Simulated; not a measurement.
## TaAlO4 (C2/m):Zr_Ta, thermodynamic levels from a 24-atom cell

Charge states of Zr_Ta in TaAlO4 (C2/m), set against the band edges. Model: a cell of 24 host atoms with 1 Ta taken out and 1 Zr put in.

Calculated with an electronic-structure code; place-levels on PBEsol runs: charge-transition levels and formation energies with image-charge correction and potential alignment at the atomic sites; PAW set soft_1.

**1. The structure**

The cell holds 24 atoms: 3 Ta, 4 Al, 16 O and 1 Zr. Its edges and angles: a = 7.564 Å, b = 6.363 Å, c = 6.452 Å, α = 106.9°, β = 90.0°, γ = 107.3°. It derives from TaAlO4 (space group C2/m). Nearest the centre at fractional (0.553, 0.212, 0.232): Zr14 at 0.00 Å, O21 at 1.81 Å, O7 at 1.89 Å, O18 at 1.96 Å, O6 at 1.96 Å, O23 at 2.15 Å, O20 at 2.26 Å, Al15 at 3.11 Å.

Coordinates:

```xyz
24
Lattice="0.0000 -7.5642 0.0000 -6.0759 1.8910 -0.0020 1.9666 0.0000 -6.1454" Properties=species:S:1:pos:R:3 pbc="T T T"
Ta   -3.2788   -1.8910   -4.7230
Ta   -0.8305    0.0000   -1.4245
Al   -3.2815   -1.8910   -1.1048
Al   -0.8278    0.0000   -5.0427
O    -2.7873    0.0000   -4.9041
O    -1.3220   -1.8910   -1.2433
O    -5.1128   -1.8910   -0.8311
O     1.0035    0.0000   -5.3164
O    -0.6832    0.0000   -3.2272
O    -3.4262   -1.8910   -2.9203
O    -2.9077    0.0000   -0.8752
O    -1.2016   -1.8910   -5.2722
Ta   -3.2788   -5.6731   -4.7230
Zr   -0.8305   -3.7821   -1.4245
Al   -3.2815   -5.6731   -1.1048
Al   -0.8278   -3.7821   -5.0427
O    -2.7873   -3.7821   -4.9041
O    -1.3220   -5.6731   -1.2433
O    -5.1128   -5.6731   -0.8311
O     1.0035   -3.7821   -5.3164
O    -0.6832   -3.7821   -3.2272
O    -3.4262   -5.6731   -2.9203
O    -2.9077   -3.7821   -0.8752
O    -1.2016   -5.6731   -5.2722
```

The host's dielectric constants go in as inputs: principal values (3.66, 3.99, 4.07) for the electrons alone, principal values (9.28, 11.28, 13.87) with the ions, computed on the host (DFPT, PBEsol).

The cell's shortest repeat is 6.4 Å.

**2. What was run first**

A transition level is the Fermi level at which two charge states cost the same, so each charge needs its own total energy, at its own relaxed structure.

Each atom starts 0.05 Å or so off its site in a random direction. Forces are taken at one point at (¼, ¼, ¼). The cell holds 1 electron more than the neutral one, with a uniform background that keeps it neutral on the whole.

The sampling was tested on the host first: at the k-points planned (1x1x1 shifted 0.25 0.25 0.25) its energy lies -0.004 eV an atom from the dense-mesh value, under the bound of 0.02 eV set for this test; that bounds the host's error, not the defect's.

One of the inputs; charge, spin and start change from state to state.

Contents of qm1.relax/input.yaml:

```yaml
crystal:
  lattice:
    - [0.0, -3.78208836, 0.0]
    - [-6.07592423, 1.89104418, -0.00203233]
    - [1.96657111, 0.0, -6.14543872]
  atoms:
    - { symbol: Ta, position: [0.8941555, 0.78831099, 0.76828019] }
    - { symbol: Ta, position: [0.1058445, 0.21168901, 0.23171981] }
    - { symbol: Al, position: [0.79910639, 0.59821278, 0.17957943] }
    - { symbol: Al, position: [0.20089361, 0.40178722, 0.82042057] }
    - { symbol: O, position: [0.3584822, 0.7169644, 0.79777671] }
    - { symbol: O, position: [0.6415178, 0.2830356, 0.20222329] }
    - { symbol: O, position: [0.94258383, 0.88516767, 0.13494489] }
    - { symbol: O, position: [0.05741617, 0.11483233, 0.86505511] }
    - { symbol: O, position: [0.14118854, 0.28237708, 0.52503682] }
    - { symbol: O, position: [0.85881146, 0.71762292, 0.47496318] }
    - { symbol: O, position: [0.2623031, 0.5246062, 0.14224571] }
    - { symbol: O, position: [0.7376969, 0.4753938, 0.85775429] }
  supercell: [2, 1, 1]
  defects: [{ substitution: { at: 13, symbol: Zr } }]
total_charge: -1
basis:
  ecutwfc: 420
  xc_grid: 2
hamiltonian:
  xc: pbesol
  pseudopotentials: { kind: paw, paw: { folder: soft_1 }, xc_functional: pbe }
kpoints:
  mp_grid: { grid: [1, 1, 1], shift: [0.25, 0.25, 0.25] }
scf:
  occupations: { method: fixed }
  max_iter: 60
output:
  forces: true
  charged_corrections:
    epsilon: [[3.73, 0.0, 0.13], [0.0, 4.07, 0.0], [0.13, 0.0, 3.92]]
    static_epsilon: [[10.35, 0.0, 1.0], [0.0, 13.87, 0.0], [1.0, 0.0, 10.21]]
relax:
  f_tol: 0.02
  max_steps: 80
  random_displacement: { amplitude: 0.05, seed: 9948 }
checkpoint:
  write: "../qm1.relax.run"
  compress: false
  write_wavefunctions: true
  write_every: 100000
```

Launch:

```bash
> dft run input.yaml --threads 4 --pin off --max-ram 15073MiB --backend cpu --events-out ev --progress --plain --runs-dir out
```

Defect states can disperse in a cell of this size, so the energy is taken again at a 2×2×2 shifted mesh, on the relaxed structure.

The run of this state that the levels use, under PBEsol:

Contents of qm1.point/input.yaml:

```yaml
crystal:
  checkpoint: "../qm1.relax.run"
  host: checkpoint
total_charge: -1
basis:
  ecutwfc: 420
  xc_grid: 2
hamiltonian:
  xc: pbesol
  pseudopotentials: { kind: paw, paw: { folder: soft_1 }, xc_functional: pbe }
kpoints:
  mp_grid: { grid: [2, 2, 2], shift: [0.5, 0.5, 0.5] }
scf:
  occupations: { method: fermi_dirac, width: 0.01 }
  max_iter: 60
output:
  forces: true
  eigenvalues: true
  charged_corrections:
    epsilon: [[3.73, 0.0, 0.13], [0.0, 4.07, 0.0], [0.13, 0.0, 3.92]]
    static_epsilon: [[10.35, 0.0, 1.0], [0.0, 13.87, 0.0], [1.0, 0.0, 10.21]]
    defect_position: [0.552922, 0.211689, 0.23172]
  eigenstates: { localisation: true }
  populations: true
  band_densities: [{ bands: [v1, v1] }, { bands: [c1, c1] }]
  write_density: true
  write_potential: true
  volumetric_format: npy
  elf: true
checkpoint:
  read: "../qm1.relax.run"
  write: "../qm1.point.run"
  compress: false
  write_wavefunctions: false
  write_every: 100000
```

Relaxations under PBEsol at one point at (¼, ¼, ¼); times on 4 threads of Arm Neoverse V1, shared host:

```tsv
charge	moment (μB)	occupations	outcome	steps	largest displacement against the far atoms (Å)	time
−1	0	fixed	converged	7	0.10	10 s
0	1	fixed	converged	10	0.14	33 s
```

Single points under PBEsol at a 2×2×2 shifted mesh; times on 4 threads of Arm Neoverse V1, shared host:

```tsv
charge	moment (μB)	occupations	outcome	time
−1	0	fermi-dirac	converged	8.4 s
0	1	fermi-dirac	converged	22 s
```

Distances (Å) from Zr14 to the nearest atoms after relaxation with PBEsol:

```tsv
charge	moment (μB)	1.	2.	3.	4.	5.	6.
−1	0	O 1.87	O 1.98	O 2.04	O 2.04	O 2.24	O 2.33
0	1	O 1.93	O 1.98	O 2.02	O 2.02	O 2.23	O 2.25
```

**3. Levels against the band edges, PBEsol, a 2×2×2 shifted mesh**

A charged cell interacts with its images and the background, and its potential has another zero than the host's. place-levels removes the first by a point-charge model, screened by the static dielectric constant since the ions have relaxed around the charge, and the second by comparing potentials at atoms far from the defect.

The host is a run of the defect-free crystal in the same cutoffs, grids and k-points, so that basis and sampling errors cancel in part in the differences. The host is run in a cell of 12 atoms on a matching mesh. Its band edges are searched through the zone by a band path, so the gap is smaller than, or equal to, that on the mesh. Chemical potentials are energies per atom of Ta (bcc) and Zr (hcp), run with the same functional and cutoff.

Contents of levels.point.yaml:

```yaml
host:
  run: host.point.run
states: [qm1.point.run, q0_M1.point.run]
geometry_from:
  qm1.point.run: qm1.relax.run
  q0_M1.point.run: q0_M1.relax.run
  host.point.run: host.relax.run
chemical_potentials:
  Ta:
    energy: -9807.402848
    dataset: "<sha256 of the dataset>"
  Zr:
    energy: -4128.657741
    dataset: "<sha256 of the dataset>"
epsilon:
  - [3.73, 0.0, 0.13]
  - [0.0, 4.07, 0.0]
  - [0.13, 0.0, 3.92]
static_epsilon:
  - [10.35, 0.0, 1.0]
  - [0.0, 13.87, 0.0]
  - [1.0, 0.0, 10.21]
vertical:
  - { from: qm1.point.run, to: qm1.point_neutral.run }
```

Launch:

```bash
> dft place-levels levels.point.yaml -- --threads 4 --pin off --max-ram 15073MiB
```

Numbers of over 12 decimals in the logs are rounded to 6 here.

The log of the run:

```text
[... repeated set-up lines and file paths are left out, and long positions are rounded to six places ...]
(0/-1) 0.275 eV above the valence edge, 3.841 eV under the conduction edge
formation energy of charge 0: +1.635 eV with the Fermi level at the valence edge
formation energy of charge -1: +1.910 eV with the Fermi level at the valence edge
vertical -1 to 0: no energy, since no alignment is typed
  the change from vertical[0].from (qm1.point.run) to vertical[0].to (qm1.point_neutral.run): by its potential at epsilon [[3.73, 0, 0.13], [0, 4.07, 0], [0.13, 0, 3.92]] it stands at 0.522 0.379 0.357, with an rms radius of about 3.4 Å (1.9 1.4 2.5 Å across [...]
  edges by pbesol, gap 4.116 eV; the host is sampled to repeats of 15.26 Å
  the defect's cells are sampled to repeats of 15.26 Å, like sampling
  charge 0: +0.000 eV for its dipole among its images, +0.000 omitted
  charge -1: -44645.2635 eV with its correction of +0.208 eV, at epsilon [[10.35, 0, 1], [0, 13.87, 0], [1, 0, 10.21]], aligned at sites: +0.0690 eV, mean over 15 atomic sites at or beyond 3.18 Å from the host's site at [0.5542, 0.2120, 0.2313] by the defect [...]
  of states[1] (q0_M1.point.run): its alignment with the host at atomic sites is doubtful: the mean over the far sites moves by -0.0622 eV from their farther parts to their nearer, more than 0.05 eV. [...]
  of states[0] (qm1.point.run): it parts from the run at its places by a charge that spreads by about 2.5 Å along one vector (1.1 Å or more is wide), by its potential at epsilon [[3.73, 0, 0.13], [0, 4.07, 0], [0.13, 0, 3.92]], taken for that of held ions [...]
  of vertical[0].from (qm1.point.run): its displacements don't fall off away from the defect: farther atoms stand 0.025 Å off the host's places. [...]
  vertical[0].to (qm1.point_neutral.run): levels filled in part (TS 0.004 eV): its energy is of no whole electron's
  of vertical[0].to (qm1.point_neutral.run): its displacements don't fall off away from the defect: farther atoms stand 0.025 Å off the host's places. [...]
```

It took 0.15 s on 4 threads of Arm Neoverse V1, shared host.

Under PBEsol the gap is 4.12 eV, (0/−1) 0.28 eV.

Levels between the charges placed, in eV above the valence top:

```tsv
	gap (eV)	(0/−1)
PBEsol	4.12	0.28
```

Corrections by state:

```tsv
charge	moment (μB)	image terms and alignment (eV)	band filling (eV)	ε used	over the lowest of its charge, as the program ranks them, band filling apart (eV)
0	1.0	0.000	-	-	0.000
−1	0.0	0.208	-	principal values (9.28, 11.28, 13.87)	0.000
```

The charged structures listed were also run neutral, and place-levels reads from each pair, by the potential or the spins, how wide the charge is by which they differ; that can be the carrier of either run.

```tsv
charge	rms radius (Å)	spread where it is widest against the cell (Å)	wide from (Å)	reading
−1	3.4	2.50	1.06	wide
```

The neutral runs of these pairs need not share the spin of the lowest neutral state, and very wide values only mean spread over the cell.

From the program's caveats on the states, each cut to its opening words:

- charge 0 (1 μB): its alignment with the host at atomic sites is doubtful: the mean over the far sites moves by -0.0622 eV from their farther parts to their nearer, more than [...]
- charge −1: it parts from the run at its places by a charge that spreads by about 2.5 Å along one vector (1.1 Å or more is wide), by its potential at epsilon [[3.73, 0, [...]
- charge −1: its alignment with the host at atomic sites is doubtful: the mean over the far sites moves by +0.0638 eV from their farther parts to their nearer, more than [...]
- charge −1: its displacements don't fall off away from the defect: farther atoms stand 0.025 Å off the host's places

Chemical potentials of the elements' reference phases, run alike. Formation energy by charge state (elemental references; gap 4.12 eV):

```tsv
charge	at valence top (eV)	at conduction bottom (eV)	correction included (eV)
0	1.64	1.64	0.00
−1	1.91	-2.21	0.21
```

| Fermi level (eV) | lowest formation energy (eV) |
| --- | --- |
| 0.00 | 1.64 |
| 0.37 | 1.54 |
| 0.75 | 1.16 |
| 1.12 | 0.79 |
| 1.50 | 0.41 |
| 1.87 | 0.04 |
| 2.25 | -0.34 |
| 2.62 | -0.71 |
| 2.99 | -1.08 |
| 3.37 | -1.46 |
| 3.74 | -1.83 |
| 4.12 | -2.21 |

**4. The same at the relaxations' own k-points**

The relaxations' own energies give the levels at their sampling, for comparison.

Contents of levels.relax_mesh.yaml:

```yaml
host:
  run: host.relax.run
states: [qm1.relax.run, q0_M1.relax.run]
chemical_potentials:
  Ta:
    energy: -9807.402848
    dataset: "<sha256 of the dataset>"
  Zr:
    energy: -4128.657741
    dataset: "<sha256 of the dataset>"
```

Launch:

```bash
> dft place-levels levels.relax_mesh.yaml -- --threads 4 --pin off --max-ram 15073MiB
```

The log of the run:

```text
(0/-1) 0.270 eV above the valence edge, 3.851 eV under the conduction edge
formation energy of charge 0: +1.652 eV with the Fermi level at the valence edge
formation energy of charge -1: +1.922 eV with the Fermi level at the valence edge
  edges by pbesol, gap 4.122 eV; the host is sampled to repeats of 9.94 Å
[... the lines on each state left out ...]
```

Run time: 0.06 s. Hardware: 4 threads.

Levels between neighbouring charges, in eV above the valence top:

```tsv
	gap (eV)	(0/−1)
one point at (¼, ¼, ¼)	4.12	0.27
a 2×2×2 shifted mesh	4.12	0.28
```

Going from one point at (¼, ¼, ¼) to a 2×2×2 shifted mesh moves the levels that carry no band-filling term by up to 0.00 eV and formation energies against the elements by up to 0.02 eV.

**5. place-levels, PBEsol, cutoff 200**

The energy is taken again at a 2×2×2 shifted mesh, on the same structure.

Contents of qm1.s0/input.yaml:

```yaml
crystal:
  checkpoint: "../qm1.relax.run"
  host: checkpoint
total_charge: -1
basis:
  ecutwfc: 200
  xc_grid: 2
hamiltonian:
  xc: pbesol
  pseudopotentials: { kind: paw, paw: { folder: soft_1 }, xc_functional: pbe }
kpoints:
  mp_grid: { grid: [2, 2, 2], shift: [0.5, 0.5, 0.5] }
scf:
  occupations: { method: fermi_dirac, width: 0.01 }
  max_iter: 60
output:
  forces: true
  eigenvalues: true
  charged_corrections:
    epsilon: [[3.73, 0.0, 0.13], [0.0, 4.07, 0.0], [0.13, 0.0, 3.92]]
    static_epsilon: [[10.35, 0.0, 1.0], [0.0, 13.87, 0.0], [1.0, 0.0, 10.21]]
    defect_position: [0.552922, 0.211689, 0.23172]
checkpoint:
  write: "../qm1.s0.run"
  compress: false
  write_wavefunctions: false
  write_every: 100000
```

Wall time 3.1 s (4 threads); peak memory 0.52 GiB.

Contents of levels.s0.yaml:

```yaml
host:
  run: host.s0.run
states: [qm1.s0.run, q0_M1.s0.run]
geometry_from:
  qm1.s0.run: qm1.relax.run
  q0_M1.s0.run: q0_M1.relax.run
  host.s0.run: host.relax.run
```

Launch:

```bash
> dft place-levels levels.s0.yaml -- --threads 4 --pin off --max-ram 15073MiB
```

The log of the run:

```text
(0/-1) 0.335 eV above the valence edge, 3.752 eV under the conduction edge
  edges by pbesol, gap 4.087 eV; the host is sampled to repeats of 15.26 Å
[... the lines on each state left out ...]
```

Elapsed: 0.1 s, on 4 threads.

Under PBEsol the gap is 4.09 eV, (0/−1) 0.34 eV.

**6. Levels against the band edges, PBEsol, cutoff 250**

qm1.s1/input.yaml, as its differences from qm1.s0/input.yaml of step 5:

```diff
@@ -5,3 +5,3 @@
 basis:
-  ecutwfc: 200
+  ecutwfc: 250
   xc_grid: 2
@@ -23,3 +23,3 @@
 checkpoint:
-  write: "../qm1.s0.run"
+  write: "../qm1.s1.run"
   compress: false
```

It took 3.9 s on 4 threads; peak memory 0.58 GiB; 14 s of CPU time.

Contents of levels.s1.yaml:

```yaml
host:
  run: host.s1.run
states: [qm1.s1.run, q0_M1.s1.run]
geometry_from:
  qm1.s1.run: qm1.relax.run
  q0_M1.s1.run: q0_M1.relax.run
  host.s1.run: host.relax.run
```

Launch:

```bash
> dft place-levels levels.s1.yaml -- --threads 4 --pin off --max-ram 15073MiB
```

The log of the run:

```text
(0/-1) 0.238 eV above the valence edge, 3.881 eV under the conduction edge
  edges by pbesol, gap 4.119 eV; the host is sampled to repeats of 15.26 Å
[... the lines on each state left out ...]
```

It took 0.11 s on 4 threads.

Under PBEsol the gap is 4.12 eV, (0/−1) 0.24 eV; the stage before (PBEsol) gave a gap of 4.09 eV and levels within 0.10 eV of these.

(Part 1 of 2 ends here.)

[Logs are printed without paths, hosts, clocks, repeated set-up lines and the standing remarks that a program may print on its own settings, such as how far it seeks lower states.]

[Hosts, paths, dates, database ids (printed as entryN), source tags and the programs' standing remarks are cut or masked in the printed files.]

[Where a table of states has a column of steps, it counts the stored structures, which are thinned; the runs took as many ionic steps or more.]

[A defect's name tells the site on which it was built; relaxed atoms can leave that site.]

[For some hosts the program warned that the k-mesh of the response run may be too coarse for force constants and the static dielectric constant; such warnings are not shown here.]
